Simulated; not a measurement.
# NaErS2: spectral function in the small cell's zone, part 2 of 3

Aim: the bands of NaErS2 unfolded onto the small cell's zone, to see what the superstructure does to them. Spin–orbit coupling is left out of the bands unless a step names it.

DFT, LDA+U, plane-wave PAW, default files, scalar-relativistic.

So far: Starting point; Effective bands.

In doubt: a part-filled 4f shell, where there is one, can sit in one of many states, so energies may not be the lowest and differences between runs may mislead.

### 2. Effective bands (continued)

Electronic bands along the path, in eV, zero at the valence-band maximum; # counts the bands kept:

```
          point  up #12  up #13  up #14  up #15  down #10  down #11  down #12  down #13
              Γ   -1.76   -0.17   -0.01    0.00     -0.37     -0.18     -0.04      1.34
0.43 of the way   -1.75   -0.69   -0.05   -0.04     -0.82     -0.22     -0.10      1.33
              T   -1.71   -1.64   -0.12   -0.12     -1.65     -0.28     -0.17      1.31
0.43 of the way   -1.69   -1.33   -0.89   -0.58     -1.32     -0.91     -0.63      1.26
             H2   -2.36   -1.81   -1.40   -1.10     -1.78     -1.36     -1.06      1.22
     jump to H0   -2.35   -1.81   -1.40   -1.10     -1.77     -1.35     -1.09      1.23
0.43 of the way   -2.10   -1.54   -1.50   -1.40     -1.50     -1.46     -1.35      1.21
              L   -2.06   -1.70   -1.24   -0.77     -1.65     -1.19     -0.82      1.20
0.57 of the way   -1.66   -1.64   -0.49   -0.31     -1.60     -0.58     -0.37      1.27
              Γ   -1.76   -0.17   -0.01    0.00     -0.37     -0.18     -0.04      1.34
0.43 of the way   -2.08   -1.54   -0.83   -0.41     -1.50     -0.83     -0.47      1.27
             S0   -2.47   -1.76   -1.45   -1.14     -1.72     -1.40     -1.12      1.22
     jump to S2   -2.47   -1.76   -1.45   -1.14     -1.72     -1.40     -1.12      1.22
0.57 of the way   -1.76   -1.49   -1.38   -0.90     -1.43     -1.33     -0.92      1.23
              F   -1.61   -1.44   -0.96   -0.89     -1.40     -1.00     -0.84      1.23
0.43 of the way   -1.97   -1.61   -0.67   -0.56     -1.55     -0.66     -0.60      1.27
              Γ   -1.76   -0.17   -0.01    0.00     -0.37     -0.18     -0.04      1.34
```

Of the projections kept (Er s, Er d, Er f, S s, S p, Na s, not projected), the largest for each band there; the rest of the weight can lie on other orbitals:

```
point    up #12    up #13    up #14    up #15  down #10  down #11  down #12   down #13
    Γ  S p 0.66  S p 0.98  S p 0.99  S p 0.99  S p 0.84  S p 0.86  S p 0.93  Er f 0.95
    T  S p 0.65  S p 0.76  S p 0.99  S p 0.99  S p 0.67  S p 0.87  S p 0.92  Er f 0.96
   H2  S p 0.74  S p 0.90  S p 0.85  S p 0.91  S p 0.90  S p 0.85  S p 0.91  Er f 0.99
   H0  S p 0.74  S p 0.90  S p 0.85  S p 0.91  S p 0.90  S p 0.85  S p 0.90  Er f 0.98
    L  S p 0.75  S p 0.71  S p 0.94  S p 0.98  S p 0.72  S p 0.94  S p 0.93  Er f 1.00
    Γ  S p 0.66  S p 0.98  S p 0.99  S p 0.99  S p 0.84  S p 0.86  S p 0.93  Er f 0.95
```

Peaks of A(k,E) at the labelled points: for each region the eleven nearest the zero at most, each over 6 % of that point's highest, and the highest may be left out; weight and spread sum the levels within three half widths or 0.3 eV, so near peaks share levels. Peaks of the spectral function, the first 40 of 66 rows:

```
point  weight on  E (eV)  A (1/eV)  weight near the peak  rms spread of levels (eV)
    Γ      total   -5.14     7.372                 2.006                      0.023
    Γ      total   -3.66     0.967                 0.249                       0.02
    Γ      total   -1.74     1.981                 0.545                      0.029
    Γ      total   -0.36     5.013                 2.616                      0.091
    Γ      total   -0.16     9.947                 5.428                      0.128
    Γ      total   -0.02     12.32                 4.589                      0.079
    Γ      total    1.42     5.244                 1.602                      0.044
    Γ      total    3.36     6.546                 3.613                      0.123
    Γ      total    3.62     11.68                 5.222                      0.139
    Γ      total    3.94     3.906                 2.263                       0.11
    Γ      total     5.3     0.802                 0.179                      0.037
    X      total   -5.14     6.649                 2.008                      0.039
    X      total   -3.74     0.635                 0.153                      0.024
    X      total   -2.52     6.783                 1.865                      0.026
    X      total   -1.42      1.78                 0.522                      0.082
    X      total   -0.94     10.04                  3.68                      0.061
    X      total    1.28      5.16                 1.509                      0.036
    X      total       2     3.705                 1.486                      0.076
    X      total    2.14     3.715                 1.486                      0.076
    X      total    4.86     4.267                 1.752                      0.074
    X      total    4.98     4.582                 1.752                      0.074
    X      total    5.42      2.42                 1.017                      0.116
    U      total    -3.2     0.662                 0.143                      0.027
    U      total   -2.46     6.012                 2.451                      0.136
    U      total   -2.16     7.057                 2.626                       0.13
    U      total   -1.82     3.592                  0.82                      0.023
    U      total   -1.38     1.502                  0.28                      0.022
    U      total      -1     5.817                 1.443                      0.001
    U      total    1.24     5.188                 1.501                      0.033
    U      total    3.16     3.457                 1.469                      0.087
    U      total    3.32     3.505                 1.469                      0.087
    U      total    4.58     2.997                 1.379                      0.122
    U      total     4.8     2.476                 1.379                      0.122
    K      total   -5.14     6.975                 1.997                      0.032
    K      total    -3.1     1.798                  0.48                      0.032
    K      total   -2.32     8.009                 2.972                      0.065
    K      total   -1.62     4.222                 1.126                      0.028
    K      total   -0.92     3.317                 1.487                      0.081
    K      total    -0.8     3.694                 1.487                      0.081
    K      total     1.3     4.362                 1.497                      0.056
```

Edge weights, by row:

```
state (among the solved points)  E (eV)      k1      k2      k3  weight
                    valence top       0       0       0       0   0.946
                    valence top       0       0     0.5       0   0.054
              conduction bottom   1.199  0.0045  0.4908  0.4954   0.501
              conduction bottom   1.199  0.0045  0.9908  0.4954   0.499
```

The DOS has structure finer than the step of the table below, so its rows give means over 1 eV, whole bins alone (the curve runs from -25.4 to 7.79 eV). Peaks (eV: height): total -22.4: 60, -6.9: 23.8, -5.1: 30.2, 1.3: 22.6; Er 4f -7.6: 19.8, -6.9: 23.7, -5.1: 30.0, 1.3: 22.0; S 3p -3.0: 2.59, -2.5: 4.36, -1.6: 7.04, -0.9: 4.47; S 3s -10.8: 9.94; Er 5d -10.8: 1.64, -1.6: 2.02, 3.3: 1.61, 5.2: 2.54.

* holds the states left over by the projection beside any projected weight of its own, shared among the starred shells. The DOS by E, zero at the valence-band maximum; means over each step; 7 of 11 lines; values in states/eV/cell:

```
E (eV)  total    Er 4f     S 3p     S 3s    Er 5d    Er 6s    Na 3s
   -24   3.00   1.4e-4   0.0288  0.00895   0.0107  0.00282  0.00216
   -23   3.44   1.3e-4   0.0329   0.0111   0.0123  0.00334  0.00255
   -22   5.56   3.2e-5  0.00632   9.6e-4  0.00404   9.4e-4   8.6e-4
   -21      0        0        0        0        0        0        0
   -20      0        0        0        0        0        0        0
   -19      0        0        0        0        0        0        0
   -18      0        0        0        0        0        0        0
   -17      0        0        0        0        0        0        0
   -16      0        0        0        0        0        0        0
   -15      0        0        0        0        0        0        0
   -14      0        0        0        0        0        0        0
   -13      0        0        0        0        0        0        0
   -12  0.181   2.6e-4   7.3e-4    0.113  0.00366   0.0449   0.0178
   -11   3.82   0.0353  0.00729     2.95    0.531    0.163   0.0866
   -10      0        0        0        0        0        0        0
    -9      0        0        0        0        0        0        0
    -8   3.00     2.97  0.00105   0.0143  0.00237   7.7e-4   7.6e-4
    -7   4.00     3.98  0.00250  0.00632  0.00129   6.5e-4   4.2e-4
    -6      0        0        0        0        0        0        0
    -5   4.00     3.97   0.0132  0.00367  0.00224  0.00146   6.7e-4
    -4  0.127   1.7e-4   0.0765  0.00129   0.0337   0.0112  0.00378
    -3   2.86  0.00802     1.98   0.0510    0.517    0.172    0.107
    -2   4.33   0.0116     3.29   0.0390    0.830   0.0388   0.0547
    -1   4.13   0.0566     3.62   0.0415    0.295   0.0205   0.0269
     0  0.544   0.0170    0.499  0.00116   0.0182  0.00106  0.00182
     1   3.00     2.91   0.0623  0.00317   0.0140   7.6e-4  0.00117
     2  0.185   3.2e-4   0.0240   9.5e-4    0.135  0.00728  0.00958
     3   1.60  0.00250    0.214   0.0133     1.16   0.0639   0.0713
     4   1.99  0.00162    0.224   0.0621     1.36   0.0701    0.155
     5   3.24  0.00116    0.290    0.198     1.91    0.193    0.310
     6   3.29   5.4e-4    0.414    0.161     1.38    0.165    0.322
     7   3.21   3.6e-4    0.387    0.136    0.639    0.342    0.184
```

Simulated valence spectra by photon energy, shown to 13 eV, since a deeper line would dwarf them at some energies; the 100 % can be that line's tail at the edge; this run's widths, added to any smearing of the DOS itself: Gaussian 0.6 eV, Lorentzian 0.2 eV plus 0.08 an eV of depth. The intensity by binding energy, zero at the valence-band maximum; values in % of the maximum within 13 eV:

```
binding energy (eV)  21.2 eV  60 eV  1486.7 eV  8047.8 eV
                 -1     2.33   2.68       1.03       1.79
                  0     16.7   12.4       2.96       4.01
                  1     85.4   57.0       10.6       16.3
                  2     81.0   53.0       10.6       20.9
                  3     49.3   35.7       9.66       19.3
                  4     9.53   18.2       13.3       10.5
                  5     9.42   87.1       86.6       43.7
                  6     4.38   41.4       40.5       22.2
                  7     8.94   99.8       99.8       51.3
                  8     4.83   54.6       53.4       31.2
                  9     1.14   15.0       11.8       16.2
                 10        -   18.9       9.85       39.0
                 11        -   40.5       17.9       98.9
                 12        -   15.0       6.51       34.5
```

Maxima picked by a test of local sharpness, so broad peaks and shoulders can be missing; peaks within 0.45 eV of a curve's cut are left out. Valence peaks, by row:

```
photon energy (eV)  binding energy (eV)  height (% of the maximum within 13 eV)  main shell  its share (%)
              21.2                 6.99                                   8.966       Er 4f          92.16
              21.2                 5.14                                   9.711       Er 4f          78.93
              21.2                 1.54                                     100        S 3p          80.92
                60                22.49                                   218.6       Na 2p          81.69
                60                10.89                                   41.07        S 3s          79.64
                60                 6.99                                     100       Er 4f          97.49
                60                 5.14                                   93.02       Er 4f          97.23
                60                 1.54                                   64.86        S 3p          78.85
              1487                23.24                                   28.41       Er 5p          88.64
              1487                10.89                                   18.22        S 3s          76.93
              1487                 6.99                                     100       Er 4f          99.36
              1487                 5.14                                   92.69       Er 4f          99.44
              1487                 1.59                                   12.19        S 3p          51.83
              8048                23.34                                   361.3       Er 5p          99.35
              8048                10.94                                     100        S 3s          89.28
              8048                 6.99                                   51.35       Er 4f          90.89
              8048                 5.14                                   46.53       Er 4f          93.06
              8048                 2.79                                   19.89       Er 5d          33.97
              8048                 1.64                                   23.51       Er 5d          47.37
```

The intensity has structure finer than the step of the table below, so its rows give means over 1 eV, whole bins alone (the curve runs from -25.4 to 1.39 eV). Peaks (eV: height): S K-beta -1.4: 100.0; S K-beta, E along x -1.5: 99.9; S K-beta, E along y -1.5: 100; S K-beta, E along z -1.2: 103; S L2,3 -10.9: 99.9.

Shapes are the site's partial DOS without matrix elements, which overweights lines from ligand s bands. Table of intensity by emission energy less the core level's binding energy, zero at the valence-band maximum; means over each step; values in % of the unpolarised maximum:

```
emission energy less the core level's binding energy (eV)  S K-beta  S K-beta, E along x  S K-beta, E along y  S K-beta, E along z  S L2,3
                                                      -24     0.467                0.485                0.484                0.433   0.434
                                                      -23     0.535                0.556                0.556                0.492   0.503
                                                      -22     0.382                0.395                0.395                0.357   0.394
                                                      -21     0.239                0.244                0.244                0.227   0.342
                                                      -20     0.182                0.185                0.185                0.175   0.370
                                                      -19     0.165                0.167                0.166                0.161   0.445
                                                      -18     0.165                0.166                0.166                0.162   0.568
                                                      -17     0.175                0.176                0.176                0.173   0.764
                                                      -16     0.193                0.194                0.194                0.192    1.09
                                                      -15     0.219                0.219                0.219                0.218    1.71
                                                      -14     0.255                0.255                0.255                0.255    3.05
                                                      -13     0.307                0.306                0.306                0.310    7.08
                                                      -12     0.399                0.394                0.394                0.410    28.2
                                                      -11     0.517                0.515                0.514                0.521    85.4
                                                      -10     0.585                0.588                0.587                0.581    33.9
                                                       -9     0.729                0.733                0.732                0.721    7.81
                                                       -8      1.00                 1.01                 1.01                0.986    3.68
                                                       -7      1.47                 1.49                 1.48                 1.45    2.30
                                                       -6      2.39                 2.43                 2.41                 2.33    1.30
                                                       -5      4.73                 4.84                 4.79                 4.55    1.00
                                                       -4      14.9                 15.3                 15.3                 14.0   0.974
                                                       -3      49.2                 49.4                 49.6                 48.6    2.90
                                                       -2      83.7                 85.0                 85.3                 80.8    2.80
                                                       -1      89.4                 87.2                 87.0                 94.1    2.55
                                                        0      31.5                 30.8                 30.2                 33.4   0.463
```

Sums over each group's atoms; left-over states aren't shared out by site. Site centres, by row:

```
group  element  shell  occupied states  centre of occupied part (eV)  centre up to the window's top (eV)
  Er1       Er     6s           0.4614                        -6.905                               1.647
  Er1       Er     5p            5.882                        -23.39                              -23.39
  Er1       Er     5d            2.262                        -4.452                               2.503
  Er1       Er     4f            11.05                         -6.42                               -4.81
   S2        S     3s            3.243                        -10.63                              -8.048
   S2        S     3p            9.561                        -1.868                             -0.7839
  Na4       Na     3s           0.3065                        -5.786                               3.086
  Na4       Na     2p            5.985                         -22.4                               -22.4
```

Run time: 1.7 min on 2 threads of Arm Neoverse V1, shared host (SCF, states at listed k-points, bands and DOS, LDA+U, spin-polarised, NaErS2, 4 atoms, k-mesh 8×8×8, cutoff 420 eV, dense mesh 10×10×10).

(Continued in part 3 of 3.)

[Logs are printed without paths, hosts, clocks, repeated set-up lines and the standing remarks that a program may print on its own settings, such as how far it seeks lower states.]

[Hosts, paths, dates, database ids (printed as entryN), source tags and the programs' standing remarks are cut or masked in the printed files.]

[Maps of the electrostatic potential energy from the program leave out the sawtooth potential of an applied field or a dipole correction, so their vacuum need not be flat; work functions include it.]
